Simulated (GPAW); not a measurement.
An input for GPAW 26.7.0 (KI (Pm-3m)):

```python
import json
import numpy as np
from gpaw.mpi import world
from gpaw.response.g0w0 import G0W0

gw = G0W0('full.gpw',
    filename='gw',
    kpts=[0, 7],
    bands=(6, 10),
    ecut=160.0,
    integrate_gamma='WS',
    ppa=True,
    ecut_extrapolation=True)
gw.calculate()
res = {mode: {k: v for k, v in r.items() if k != 'sigma_eskwn'}
       for mode, r in gw.all_results.items()}

if world.rank == 0:
    with open('result.json', 'w') as f:
        json.dump(res, f, default=lambda x: x.tolist())
```

```sh
mpirun -n 4 gpaw python run.py
```

The stored states that it reads are on a 4×4×4 mesh. Symmetry: Pm-3m, No. 221, cubic system. The conventional cell has a = 4.291 Å, b = 4.291 Å, c = 4.291 Å, α = 90.00°, β = 90.00°, γ = 90.00°. Nearest to K lie 8 I at 3.72 Å. Nearest to I lie 8 K at 3.72 Å. Farther neighbours and most contacts between anions are not listed.

Question: How long will it take on 4 MPI ranks of Arm Neoverse V1, shared host, and how much memory?

It took 6.6 min; on shared hardware allow 3.3 min to 13 min. Peak host memory was 1.4 GiB.

The screening grows as filled bands × empty bands × pairs of k points, times the square of the screening basis for the matrix.

[Paths, hosts, dates, memory and timing lines, banners, echoed tables and standing remarks are left out of the program output.]

[Logs are printed without paths, hosts, clocks, repeated set-up lines and the standing remarks that a program may print on its own settings, such as how far it seeks lower states.]

[Runs of the session that timed out or met a known fault of the program may be left out.]

[Hosts, paths, dates, database ids (printed as entryN), source tags and the programs' standing remarks are cut or masked in the printed files.]
